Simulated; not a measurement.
**Charge state +1 of C_N in AlN (F-43m)**

How does the lattice of AlN (F-43m) respond to C_N at charge +1, and which states lie at the filling edge? The model is a cell of 54 host atoms with 1 N taken out and 1 C put in.

Method: plane-wave PAW DFT, r2SCAN; relaxation and single points of a defect supercell at fixed charge in a uniform background.

### Step 1. Set-up

The cell holds 54 atoms: 27 Al, 26 N and 1 C. Its edges and angles: a = 9.269 Å, b = 9.269 Å, c = 9.269 Å, α = 60.0°, β = 60.0°, γ = 60.0°. It derives from AlN (space group F-43m). Nearest the centre at fractional (0.417, 0.417, 0.417): C28 at 0.00 Å, Al29 at 1.89 Å, Al45 at 1.89 Å, Al33 at 1.89 Å, Al27 at 1.89 Å, N30 at 3.09 Å, N24 at 3.09 Å, N12 at 3.09 Å. The cell carries charge +1.

Structure file:

```xyz
54
Lattice="0.0000 6.5542 6.5542 6.5542 0.0000 6.5542 6.5542 6.5542 0.0000" Properties=species:S:1:pos:R:3 pbc="T T T"
Al    0.0000    0.0000    0.0000
N     1.0924    1.0924    1.0924
Al    2.1847    2.1847    0.0000
N     3.2771    3.2771    1.0924
Al    4.3695    4.3695    0.0000
N     5.4618    5.4618    1.0924
Al    2.1847    0.0000    2.1847
N     3.2771    1.0924    3.2771
Al    4.3695    2.1847    2.1847
N     5.4618    3.2771    3.2771
Al    6.5542    4.3695    2.1847
N     7.6466    5.4618    3.2771
Al    4.3695    0.0000    4.3695
N     5.4618    1.0924    5.4618
Al    6.5542    2.1847    4.3695
N     7.6466    3.2771    5.4618
Al    8.7389    4.3695    4.3695
N     9.8313    5.4618    5.4618
Al    0.0000    2.1847    2.1847
N     1.0924    3.2771    3.2771
Al    2.1847    4.3695    2.1847
N     3.2771    5.4618    3.2771
Al    4.3695    6.5542    2.1847
N     5.4618    7.6466    3.2771
Al    2.1847    2.1847    4.3695
N     3.2771    3.2771    5.4618
Al    4.3695    4.3695    4.3695
C     5.4618    5.4618    5.4618
Al    6.5542    6.5542    4.3695
N     7.6466    7.6466    5.4618
Al    4.3695    2.1847    6.5542
N     5.4618    3.2771    7.6466
Al    6.5542    4.3695    6.5542
N     7.6466    5.4618    7.6466
Al    8.7389    6.5542    6.5542
N     9.8313    7.6466    7.6466
Al    0.0000    4.3695    4.3695
N     1.0924    5.4618    5.4618
Al    2.1847    6.5542    4.3695
N     3.2771    7.6466    5.4618
Al    4.3695    8.7389    4.3695
N     5.4618    9.8313    5.4618
Al    2.1847    4.3695    6.5542
N     3.2771    5.4618    7.6466
Al    4.3695    6.5542    6.5542
N     5.4618    7.6466    7.6466
Al    6.5542    8.7389    6.5542
N     7.6466    9.8313    7.6466
Al    4.3695    4.3695    8.7389
N     5.4618    5.4618    9.8313
Al    6.5542    6.5542    8.7389
N     7.6466    7.6466    9.8313
Al    8.7389    8.7389    8.7389
N     9.8313    9.8313    9.8313
```

Known beforehand: the electronic dielectric constant, 4.64, and the static one, 8.51, computed on the host (DFPT, PBEsol, on the r2SCAN cell), and a cell off the functional's own equilibrium shifts the ionic part.

The cell's shortest repeat is 9.3 Å.

The total moment is held at 2 μB.

### Step 2. Relaxing the atoms, r2SCAN

Random displacements of about 0.05 Å break the site symmetry at the start, so that the relaxation can reach a distorted minimum if there is one. Forces are taken at one point at (¼, ¼, ¼). The cell holds 1 electron fewer than the neutral one, with a uniform background that keeps it neutral on the whole. The moment is locked at 2 μB to get this spin state; other moments, where tried, are runs of their own.

qp1_M2.relax/input.yaml reads:

```yaml
crystal:
  lattice:
    - [0.0, 2.18472995, 2.18472995]
    - [2.18472995, 0.0, 2.18472995]
    - [2.18472995, 2.18472995, 0.0]
  atoms:
    - { symbol: Al, position: [0.0, 0.0, 0.0] }
    - { symbol: "N", position: [0.25, 0.25, 0.25] }
  supercell: [3, 3, 3]
  defects: [{ substitution: { at: 27, symbol: C } }]
total_charge: 1
basis:
  ecutwfc: 500
  xc_grid: 2
hamiltonian:
  xc: r2scan
  pseudopotentials: { kind: paw, paw: { folder: soft_1 } }
kpoints:
  mp_grid: { grid: [1, 1, 1], shift: [0.25, 0.25, 0.25] }
magnetization:
  spin_polarized: true
  initial_magnetization: 2
  spin_locking: { lock_magnetization: hard }
scf:
  occupations: { method: fixed }
  max_iter: 80
output:
  forces: true
  charged_corrections: { epsilon: 4.64, static_epsilon: 8.51 }
relax:
  f_tol: 0.02
  max_steps: 80
  random_displacement: { amplitude: 0.05, seed: 8935 }
checkpoint:
  write: "../qp1_M2.relax.run"
  compress: false
  write_wavefunctions: true
  write_every: 100000
```

On the command line:

```console
> dft run input.yaml --threads 4 --pin off --max-ram 7536MiB --backend cpu --events-out ev --progress --plain --runs-dir out
```

Numbers of over 12 decimals in the logs are rounded to 6 here.

What it wrote:

```text
[... repeated set-up lines and file paths are left out, and long positions are rounded to six places ...]
Warning: This run holds its total moment fixed (magnetization.spin_locking.lock_magnetization: hard) and mixes its density by anderson or broyden (scf.mixing.algorithm, typed or taken by auto). [...]
Engine: dft, aarch64-unknown-linux-gnu
Pseudopotentials: kind: paw
Pseudopotential: Al, paw, valence charge 3, recommended cutoff 500 eV (meta_gga), soft_1/Al.paw
Pseudopotential: N, paw, valence charge 5, recommended cutoff 500 eV (meta_gga), soft_1/N.paw
Pseudopotential: C, paw, valence charge 4, recommended cutoff 500 eV (meta_gga), soft_1/C.paw
Functional definition: r2SCAN
  parameter k0 = 0.174
  parameter k1 = 0.065
  parameter a1 = 4.9479
  exchange = r2scan_x(k0 = k0, k1 = k1, a1 = a1)
  correlation = r2scan_c
Crystal: 54 atoms, lattice volume = 563.102 Å³
Basis set: ecut = 500 eV, 14331 PW (Γ), exchange–correlation on 144×144×144 points (8 copies of the dense FFT grid, shifted against one another)
Bands: 162, of which v1, the nominal top of the filled ones, is band 107 counted from 1 (106 counted from 0)
Symmetry: 1 space group operations
k-points: 1
Non-local potential: Al, projectors of the file, l = 0: 2, l = 1: 2, l = 2: 1
Non-local potential: N, projectors of the file, l = 0: 2, l = 1: 2, l = 2: 1
Non-local potential: C, projectors of the file, l = 0: 2, l = 1: 2, l = 2: 1
PAW form: soft (Blöchl's): semilocal exchange-correlation on the pseudo side does not see the compensation charge
PAW frozen core: Al, regenerated for the run's functional (the file was generated under x = pbe(κ = 0.804, μ = 0.219515), c = pbe(β = 0.066725))
PAW frozen core: N, regenerated for the run's functional (the file was generated under x = pbe(κ = 0.804, μ = 0.219515), c = pbe(β = 0.066725))
PAW frozen core: C, regenerated for the run's functional (the file was generated under x = pbe(κ = 0.804, μ = 0.219515), c = pbe(β = 0.066725))
PAW one-centre angular grid: Al, 302 points (default); XC on 160 Gauss nodes
PAW one-centre angular grid: N, 302 points (default); XC on 160 Gauss nodes
PAW one-centre angular grid: C, 302 points (default); XC on 219 of its mesh's 2255 points in the sphere
Initial density: superposition of atomic densities (chi_scale 0.1, normalization cell, long waves kept (reshape's long-wave potential 0.20 eV rms))
Starting moments: Σ|m| = 2 μB on 54 of 54 sites
Initial wavefunctions: pseudopotential atomic-orbital guess
Functional: x = r2scan, c = r2scan; τ floored in thin density (d = 2e-4 eV/Å³)
SCF iter   1: F=—  HF=-24964.340617 eV  |F-HF|=—  |Δ(HF+E_count)|=         —  Δρ=7.10e-2 (↑7.10e-2 ↓6.91e-2)  dr2=1.44e2  dr2_τ=3.78e0  dr2_m=2.86e-1  M=2.000 μB ∫|m|=2.003 μB  β_m=1.20  ethr=3.10e-3  ⟨swp⟩=5.0  Hψ=1068  notcnv=0  defer=102
preconditioner: auto → Resta (q_TF=auto, 2.322 Å⁻¹)  ε∞=3.3  [insulator: Δε(μ)=0.165 eV  Ē_g=15.059 eV  n_scr=112 (ndim 8)  ℏωp=22.9 eV  f_vac=0.000  ε∞_Penn≈3.3]
spin=Collinear: Resta preconditioning applied to the charge; magnetization (m = ρ↑ − ρ↓) channel mixes plain (no charge-response kernel on spin).
SCF iter   2: F=—  HF=-24936.090383 eV  |F-HF|=—  |Δ(HF+E_count)|=    2.83e1  Δρ=3.83e-2 (↑3.66e-2 ↓3.83e-2)  dr2=3.76e1  dr2_τ=3.83e-1  dr2_m=4.35e-1  M=2.000 μB ∫|m|=2.365 μB  β_m=1.20  ethr=3.10e-3  ⟨swp⟩=3.0  Hψ=566  notcnv=0  defer=104  κ⁻¹=1.0e0(r=1)
SCF iter   3: F=—  HF=-24931.930945 eV  |F-HF|=—  |Δ(HF+E_count)|=    4.16e0  Δρ=1.97e-2 (↑1.96e-2 ↓1.97e-2)  dr2=7.23e0  dr2_τ=7.49e-2  dr2_m=1.09e-1  M=2.000 μB ∫|m|=2.353 μB  β_m=1.20  ethr=3.10e-3  ⟨swp⟩=3.0  Hψ=447  notcnv=0  defer=105  κ⁻¹=1.2e-1(r=2)
SCF iter   4: F=—  HF=-24932.371191 eV  |F-HF|=—  |Δ(HF+E_count)|=   4.40e-1  Δρ=1.32e-2 (↑1.32e-2 ↓1.30e-2)  dr2=2.18e0  dr2_τ=3.20e-2  dr2_m=1.78e-2  M=2.000 μB ∫|m|=2.248 μB  β_m=1.20  ethr=3.10e-3  ⟨swp⟩=3.0  Hψ=527  notcnv=0  defer=101  κ⁻¹=2.5e-2(r=3)
SCF iter   5: F=—  HF=-24932.693051 eV  |F-HF|=—  |Δ(HF+E_count)|=   3.22e-1  Δρ=9.59e-3 (↑7.19e-3 ↓9.59e-3)  dr2=1.26e0  dr2_τ=1.49e-2  dr2_m=4.30e-2  M=2.000 μB ∫|m|=2.238 μB  β_m=1.20  ethr=1.02e-3  ⟨swp⟩=2.0  Hψ=312  notcnv=0  defer=105  κ⁻¹=3.8e-3(r=4)
SCF iter   6: F=—  HF=-24932.666843 eV  |F-HF|=—  |Δ(HF+E_count)|=   2.62e-2  Δρ=6.15e-3 (↑6.15e-3 ↓6.12e-3)  dr2=4.54e-1  dr2_τ=7.10e-3  dr2_m=1.54e-3  M=2.000 μB ∫|m|=2.233 μB  β_m=1.20  ethr=5.91e-4  ⟨swp⟩=2.0  Hψ=394  notcnv=0  defer=105  κ⁻¹=2.9e-3(r=5)
SCF iter   7: F=—  HF=-24932.736844 eV  |F-HF|=—  |Δ(HF+E_count)|=   7.00e-2  Δρ=3.96e-3 (↑1.53e-3 ↓3.96e-3)  dr2=2.69e-1  dr2_τ=3.68e-3  dr2_m=1.77e-2  M=2.000 μB ∫|m|=2.255 μB  β_m=1.20  ethr=2.12e-4  ⟨swp⟩=2.0  Hψ=452  notcnv=0  defer=105  κ⁻¹=4.6e-4(r=6)
SCF iter   8: F=—  HF=-24932.721996 eV  |F-HF|=—  |Δ(HF+E_count)|=   1.48e-2  Δρ=1.02e-3 (↑6.60e-4 ↓1.02e-3)  dr2=1.20e-2  dr2_τ=2.31e-4  dr2_m=1.01e-3  M=2.000 μB ∫|m|=2.225 μB  β_m=1.20  ethr=1.26e-4  ⟨swp⟩=2.5  Hψ=450  notcnv=0  defer=106  κ⁻¹=7.9e-5(r=7)
SCF iter   9: F=—  HF=-24932.722963 eV  |F-HF|=—  |Δ(HF+E_count)|=   9.66e-4  Δρ=4.99e-4 (↑4.55e-4 ↓4.99e-4)  dr2=3.15e-3  dr2_τ=5.04e-5  dr2_m=8.18e-5  M=2.000 μB ∫|m|=2.223 μB  β_m=1.20  ethr=5.62e-6  ⟨swp⟩=2.0  Hψ=394  notcnv=0  defer=106  κ⁻¹=1.6e-5(r=8)
SCF iter  10: F=—  HF=-24932.723262 eV  |F-HF|=—  |Δ(HF+E_count)|=   2.99e-4  Δρ=2.97e-4 (↑2.07e-4 ↓2.97e-4)  dr2=1.06e-3  dr2_τ=1.72e-5  dr2_m=6.12e-5  M=2.000 μB ∫|m|=2.225 μB  β_m=1.20  ethr=1.47e-6  ⟨swp⟩=2.0  Hψ=443  notcnv=0  defer=106  κ⁻¹=1.1e-5(r=8)
SCF iter  11: F=—  HF=-24932.723383 eV  |F-HF|=—  |Δ(HF+E_count)|=   1.21e-4  Δρ=1.13e-4 (↑1.02e-4 ↓1.13e-4)  dr2=1.73e-4  dr2_τ=2.20e-6  dr2_m=4.07e-6  M=2.000 μB ∫|m|=2.224 μB  β_m=1.20  ethr=4.94e-7  ⟨swp⟩=2.0  Hψ=324  notcnv=0  defer=106  κ⁻¹=2.3e-5(r=8)
SCF iter  12: F=—  HF=-24932.723434 eV  |F-HF|=—  |Δ(HF+E_count)|=   5.16e-5  Δρ=4.19e-5 (↑4.19e-5 ↓3.75e-5)  dr2=2.42e-5  dr2_τ=2.37e-7  dr2_m=6.81e-7  M=2.000 μB ∫|m|=2.224 μB  β_m=1.20  ethr=8.09e-8  ⟨swp⟩=2.5  Hψ=420  notcnv=0  defer=106  κ⁻¹=6.6e-6(r=8)
SCF iter  13: F=—  HF=-24932.723436 eV  |F-HF|=—  |Δ(HF+E_count)|=   2.08e-6  Δρ=2.21e-5 (↑2.21e-5 ↓2.01e-5)  dr2=7.01e-6  dr2_τ=9.62e-8  dr2_m=1.85e-7  M=2.000 μB ∫|m|=2.224 μB  β_m=1.20  ethr=4.67e-9  ⟨swp⟩=3.0  Hψ=754  notcnv=0  κ⁻¹=3.8e-6(r=8)
SCF iter  14: F=-24932.723436 eV  HF=-24932.723436 eV  |F-HF|=1.26e-7  |Δ(HF+E_count)|=   3.27e-7  Δρ=1.07e-5 (↑9.84e-6 ↓1.07e-5)  dr2=1.19e-6  dr2_τ=2.59e-8  dr2_m=7.74e-8  M=2.000 μB ∫|m|=2.224 μB  ethr=3.28e-9  ⟨swp⟩=3.0  Hψ=708  notcnv=0
SCF 1 converged in 14 iterations: F = -24932.723436 eV  dr2 = 1.19e-6
[...]
SCF iter   1: F=—  HF=-24934.805989 eV  |F-HF|=—  |Δ(HF+E_count)|=         —  Δρ=1.02e-4 (↑9.61e-5 ↓1.02e-4)  dr2=2.50e-4  dr2_τ=1.69e-4  dr2_m=1.51e-6  M=2.000 μB ∫|m|=2.213 μB  β_m=1.20  ethr=1.32e-6  ⟨swp⟩=4.0  Hψ=641  notcnv=0  defer=105
SCF iter   2: F=—  HF=-24934.805960 eV  |F-HF|=—  |Δ(HF+E_count)|=   2.90e-5  Δρ=7.16e-5 (↑7.05e-5 ↓7.16e-5)  dr2=1.31e-4  dr2_τ=3.37e-7  dr2_m=1.57e-7  M=2.000 μB ∫|m|=2.213 μB  β_m=1.20  ethr=1.17e-7  ⟨swp⟩=1.5  Hψ=341  notcnv=0  defer=94  κ⁻¹=1.0e0(r=1)
SCF iter   3: F=—  HF=-24934.805924 eV  |F-HF|=—  |Δ(HF+E_count)|=   3.60e-5  Δρ=3.36e-5 (↑3.29e-5 ↓3.36e-5)  dr2=2.67e-5  dr2_τ=1.18e-7  dr2_m=2.90e-8  M=2.000 μB ∫|m|=2.213 μB  β_m=1.20  ethr=6.13e-8  ⟨swp⟩=2.5  Hψ=381  notcnv=0  defer=94  κ⁻¹=2.0e-1(r=2)
SCF iter   4: F=—  HF=-24934.805687 eV  |F-HF|=—  |Δ(HF+E_count)|=   2.37e-4  Δρ=1.54e-5 (↑1.54e-5 ↓1.51e-5)  dr2=3.90e-6  dr2_τ=3.23e-8  dr2_m=5.47e-9  M=2.000 μB ∫|m|=2.213 μB  β_m=1.20  ethr=1.25e-8  ⟨swp⟩=2.0  Hψ=392  notcnv=0  defer=94  κ⁻¹=7.3e-3(r=3)
SCF iter   5: F=—  HF=-24934.805687 eV  |F-HF|=—  |Δ(HF+E_count)|=   2.24e-7  Δρ=6.69e-6 (↑6.69e-6 ↓6.57e-6)  dr2=6.52e-7  dr2_τ=4.81e-9  dr2_m=5.27e-9  M=2.000 μB ∫|m|=2.213 μB  β_m=1.20  ethr=1.82e-9  ⟨swp⟩=2.0  Hψ=390  notcnv=0  defer=94  κ⁻¹=6.9e-4(r=4)
SCF iter   6: F=—  HF=-24934.805687 eV  |F-HF|=—  |Δ(HF+E_count)|=   7.16e-8  Δρ=2.86e-6 (↑2.86e-6 ↓2.78e-6)  dr2=1.14e-7  dr2_τ=1.23e-9  dr2_m=3.54e-9  M=2.000 μB ∫|m|=2.213 μB  β_m=1.20  ethr=3.05e-10  ⟨swp⟩=2.5  Hψ=414  notcnv=0  defer=94  κ⁻¹=4.2e-4(r=5)
SCF iter   7: F=-24934.805687 eV  HF=-24934.805687 eV  |F-HF|=7.20e-9  |Δ(HF+E_count)|=   4.79e-8  Δρ=1.21e-6 (↑1.17e-6 ↓1.21e-6)  dr2=2.00e-8  dr2_τ=1.77e-10  dr2_m=2.27e-10  M=2.000 μB ∫|m|=2.213 μB  ethr=4.67e-11  ⟨swp⟩=3.0  Hψ=708  notcnv=0
SCF 6 converged in 7 iterations: F = -24934.805687 eV  dr2 = 2.00e-8
relax step   6: F+E_penalty+E_count = -24934.80568739 eV  Δ(F+E_penalty+E_count) = -4.186e-4 eV  max|allowed force component| = 8.136e-3 eV/Å  Δτ_max = 0.0024 Å  (7 SCF iters, accepted)
NSCF: frozen V_eff on 1 k-points
the band table was solved once a step of the walk had ended and its energy, with any forces and stress, was formed, with the checks that follow a solve (1853 applications of the Hamiltonian). They found nothing against the state; [...]
iter 1 solved again at ethr=9.40e-12 eV; its pass at ethr=3.10e-3 eV (dr2=2.01e-8 eV) is discarded
SCF iter   1: F=—  HF=-24934.805687 eV  |F-HF|=—  |Δ(HF+E_count)|=         —  Δρ=1.21e-6 (↑1.17e-6 ↓1.21e-6)  dr2=2.00e-8  dr2_τ=1.76e-10  dr2_m=2.27e-10  M=2.000 μB ∫|m|=2.213 μB  β_m=1.20  ethr=9.40e-12  ⟨swp⟩=1.0  Hψ=906  notcnv=0
SCF iter   2: F=-24934.805687 eV  HF=-24934.805687 eV  |F-HF|=4.78e-9  |Δ(HF+E_count)|=   4.77e-9  Δρ=8.73e-7 (↑8.66e-7 ↓8.73e-7)  dr2=1.10e-8  dr2_τ=8.22e-11  dr2_m=8.63e-12  M=2.000 μB ∫|m|=2.213 μB  ethr=9.36e-12  ⟨swp⟩=2.0  Hψ=546  notcnv=0
SCF 7 converged in 2 iterations: F = -24934.805687 eV  dr2 = 1.10e-8
NSCF: frozen V_eff on 1 k-points
the band table was solved once a step of the walk had ended and its energy, with any forces and stress, was formed, with the checks that follow a solve (1271 applications of the Hamiltonian). They found nothing against the state; [...]
SCF converged after 2 iterations
Stability not checked: this state was not tested for a lower state beside it, because the mixer in use, unlike msr1, does not test its closes by its own steps (another_mixer; see scf.mixing.algorithm and scf.lower_state_search)
Magnetization: 2.0000 μB (108.0000 up, 106.0000 down)
Absolute magnetization: 2.2177 μB (∫|ρ↑−ρ↓|, with the PAW one-centre terms)
Spin contamination: 0.0119 ħ² per cell (⟨S²⟩ above its minimum at these occupations)
Per-site moments (μB) at R_I (Å): [(8.157030532446376e-6, 0.779210), (-0.000883745, 0.776845), (0.00245028, 0.776877), [... 51 left out ...]
Free energy (F): -24934.805687 eV
Harris-Foulkes:  -24934.805687 eV  (|F-HF|=4.78e-9)
Internal energy: -24934.805687 eV  (E = F + TS)
E sigma→0 (E₀):  -24934.805687 eV
Fermi energy:    6.863870 (↑ 6.690153, ↓ 6.863870) eV
--- Per-component energies (eV) ---
  E_band       = 314.741145
  E_kinetic    = 4208.474547
  E_local      = -5589.795848  (includes V_loc(G=0)·N_el)
  E_nonlocal   = 1165.343700
  E_hartree    = 2080.701206
  E_xc         = -2576.539860
  E_vxc        = -3146.941497  (∫ρ·V_xc dr)
  E_paw        = -16306.134549  (= ΣΔE_a)
  E_vpaw       = -650.946369  (= ΣTr[D̂ρ^β])
  E_aug_tail   = -0.000207  (compensation charges beyond the density's cutoff)
  E_vtau       = 167.204934  (kinetic-family band-sum trace: ∫τ·v_τ [+ j·A + Jᵃ·Aᵃ] dr)
  E_ewald      = -7914.438299
  E_core_change = -2.416377  (= ΣΔE_core)
  E_smearing   = -0.000000  (= −TS)
  E_closure    = 0.000000  (closes the sum)
  E_deformation_potential = 17.220580  (in the stress; not in F)
  Σ components = -24934.805687   (vs F -24934.805687, Δ=0.00e0)
--- Forces (eV/Å), atoms counted from 1 ---
  atom   1  Al     0.00114493    -0.00249212    -0.00273511
  atom   2  N     -0.00051047    -0.00111204    -0.00154278
  [... 9 atoms left out ...]
  atom  12  N      0.00105665     0.00024229    -0.00119328
  [... 3 atoms left out ...]
  atom  16  N      0.00133537    -0.00003517    -0.00069714
  [... 10 atoms left out ...]
  atom  27  Al    -0.00621587    -0.00302702     0.00236934
  atom  28  C      0.00788167     0.00611738     0.00042025
  atom  29  Al    -0.00504631    -0.00285074     0.00132190
  atom  30  N     -0.00096910    -0.00090837     0.00282908
  [... 2 atoms left out ...]
  atom  33  Al    -0.00508572    -0.00321286    -0.00332972
  atom  34  N     -0.00083857     0.00191404     0.00068753
  [... 10 atoms left out ...]
  atom  45  Al    -0.00641033    -0.00186816    -0.00270347
  atom  46  N      0.00068297    -0.00060511    -0.00029027
  [... 8 atoms left out ...]
  max |Σ_I F_I| component: 1.36e-2 eV/Å
--- Charged-cell corrections in eV (Makov–Payne, q = +1.000 e, ε = 8.510) ---
  F (periodic)     = -24934.805687  (uncorrected; the corrections below are reported, never added to it)
  E_corr1          = +0.295917  (monopole, q²α_M/2εL)
  F Makov-Payne    = -24934.509771  (F + E_corr1; no measured alignment; for a localised charge, not one spread in a band: unchecked)
  no potential alignment in this run, which stands beside a crystal: run the host's input off dft write-host-input, and read the two finished runs by dft place-levels (neither reads a slab, a wire or a sheet, whose cell leaves a vacuum)
--- Band table (eV) ---
  k-point 0 ↑: bands = ["-8.9188", "-8.1884", "-7.8447", "-7.8447", [... 154 left out ...] "17.9383", "18.0218", "18.6744", "18.7726"]
  k-point 0 ↓: bands = ["-8.8700", "-8.1428", "-7.7728", "-7.7727", [... 154 left out ...] "18.0628", "18.1143", "18.6969", "18.8032"]
--- Relaxed structure (6 steps of the walk, 6 accepted, 0 SCFs on fresh bases) ---
  F+E_penalty+E_count = -24934.80568739 eV   max|allowed force component| = 8.136e-3 eV/Å
  atoms:
    - { symbol: Al, position: [-0.001151, -0.000714, 6.614646924734118e-5] }
    - { symbol: N, position: [0.082605, 0.083065, 0.083831] }
    [... 9 atoms left out ...]
    - { symbol: N, position: [0.082398, 0.417349, 0.750108] }
    [... 3 atoms left out ...]
    - { symbol: N, position: [0.082428, 0.749343, 0.418133] }
    [... 10 atoms left out ...]
    - { symbol: Al, position: [0.326124, 0.326638, 0.327535] }
    - { symbol: C, position: [0.411889, 0.412363, 0.413030] }
    - { symbol: Al, position: [0.329456, 0.329945, 0.682995] }
    - { symbol: N, position: [0.417078, 0.417562, 0.752009] }
    [... 2 atoms left out ...]
    - { symbol: Al, position: [0.329521, 0.682210, 0.330776] }
    - { symbol: N, position: [0.417103, 0.751212, 0.418420] }
    [... 10 atoms left out ...]
    - { symbol: Al, position: [0.681691, 0.330048, 0.330774] }
    - { symbol: N, position: [0.750727, 0.417610, 0.418409] }
    [... 8 atoms left out ...]
```

Run time: 2.1 min. Hardware: 4 threads of Arm Neoverse V1, shared host; peak memory 1.8 GiB.

Relaxation path:

| step | energy less that of the first step (eV) | largest force component (eV/Å) |
| --- | --- | --- |
| 1 | 0.0000 | 2.2133 |
| 2 | -1.4262 | 1.5060 |
| 3 | -1.8792 | 1.2810 |
| 4 | -2.0744 | 0.1318 |
| 5 | -2.0818 | 0.0296 |
| 6 | -2.0823 | 0.0081 |

The atoms that moved most (Å, from the sites as typed, ahead of the random displacement, the mean shift of all atoms taken out):

| atom | dx | dy | dz | length |
| --- | --- | --- | --- | --- |
| Al27 | -0.085 | -0.085 | -0.086 | 0.148 |
| Al33 | 0.082 | -0.042 | 0.082 | 0.123 |
| Al45 | -0.041 | 0.082 | 0.082 | 0.123 |
| Al29 | 0.082 | 0.082 | -0.042 | 0.123 |
| C28 | -0.055 | -0.055 | -0.054 | 0.095 |
| N10 | -0.002 | -0.024 | -0.024 | 0.034 |
| N22 | -0.024 | -0.002 | -0.024 | 0.033 |
| N26 | -0.024 | -0.024 | -0.002 | 0.033 |

The largest force component ends at 0.0081 eV/Å, within the tolerance of 0.02 eV/Å. The energy fell by 2.08 eV, counted from the randomly displaced start.

Neighbours of C28 at the end:

| atom | distance (Å) |
| --- | --- |
| Al27 | 1.945 |
| Al45 | 2.046 |
| Al33 | 2.046 |
| Al29 | 2.047 |
| N26 | 3.046 |
| N22 | 3.046 |
| N10 | 3.047 |
| N32 | 3.089 |
| N44 | 3.090 |
| N40 | 3.090 |
| N16 | 3.090 |
| N12 | 3.091 |
| N24 | 3.091 |

(Continued in part 2 of 2.)

[Logs are printed without paths, hosts, clocks, repeated set-up lines and the standing remarks that a program may print on its own settings, such as how far it seeks lower states.]

[Hosts, paths, dates, database ids (printed as entryN), source tags and the programs' standing remarks are cut or masked in the printed files.]

[A defect's name tells the site on which it was built; relaxed atoms can leave that site.]

[For some hosts the program warned that the k-mesh of the response run may be too coarse for force constants and the static dielectric constant; such warnings are not shown here.]
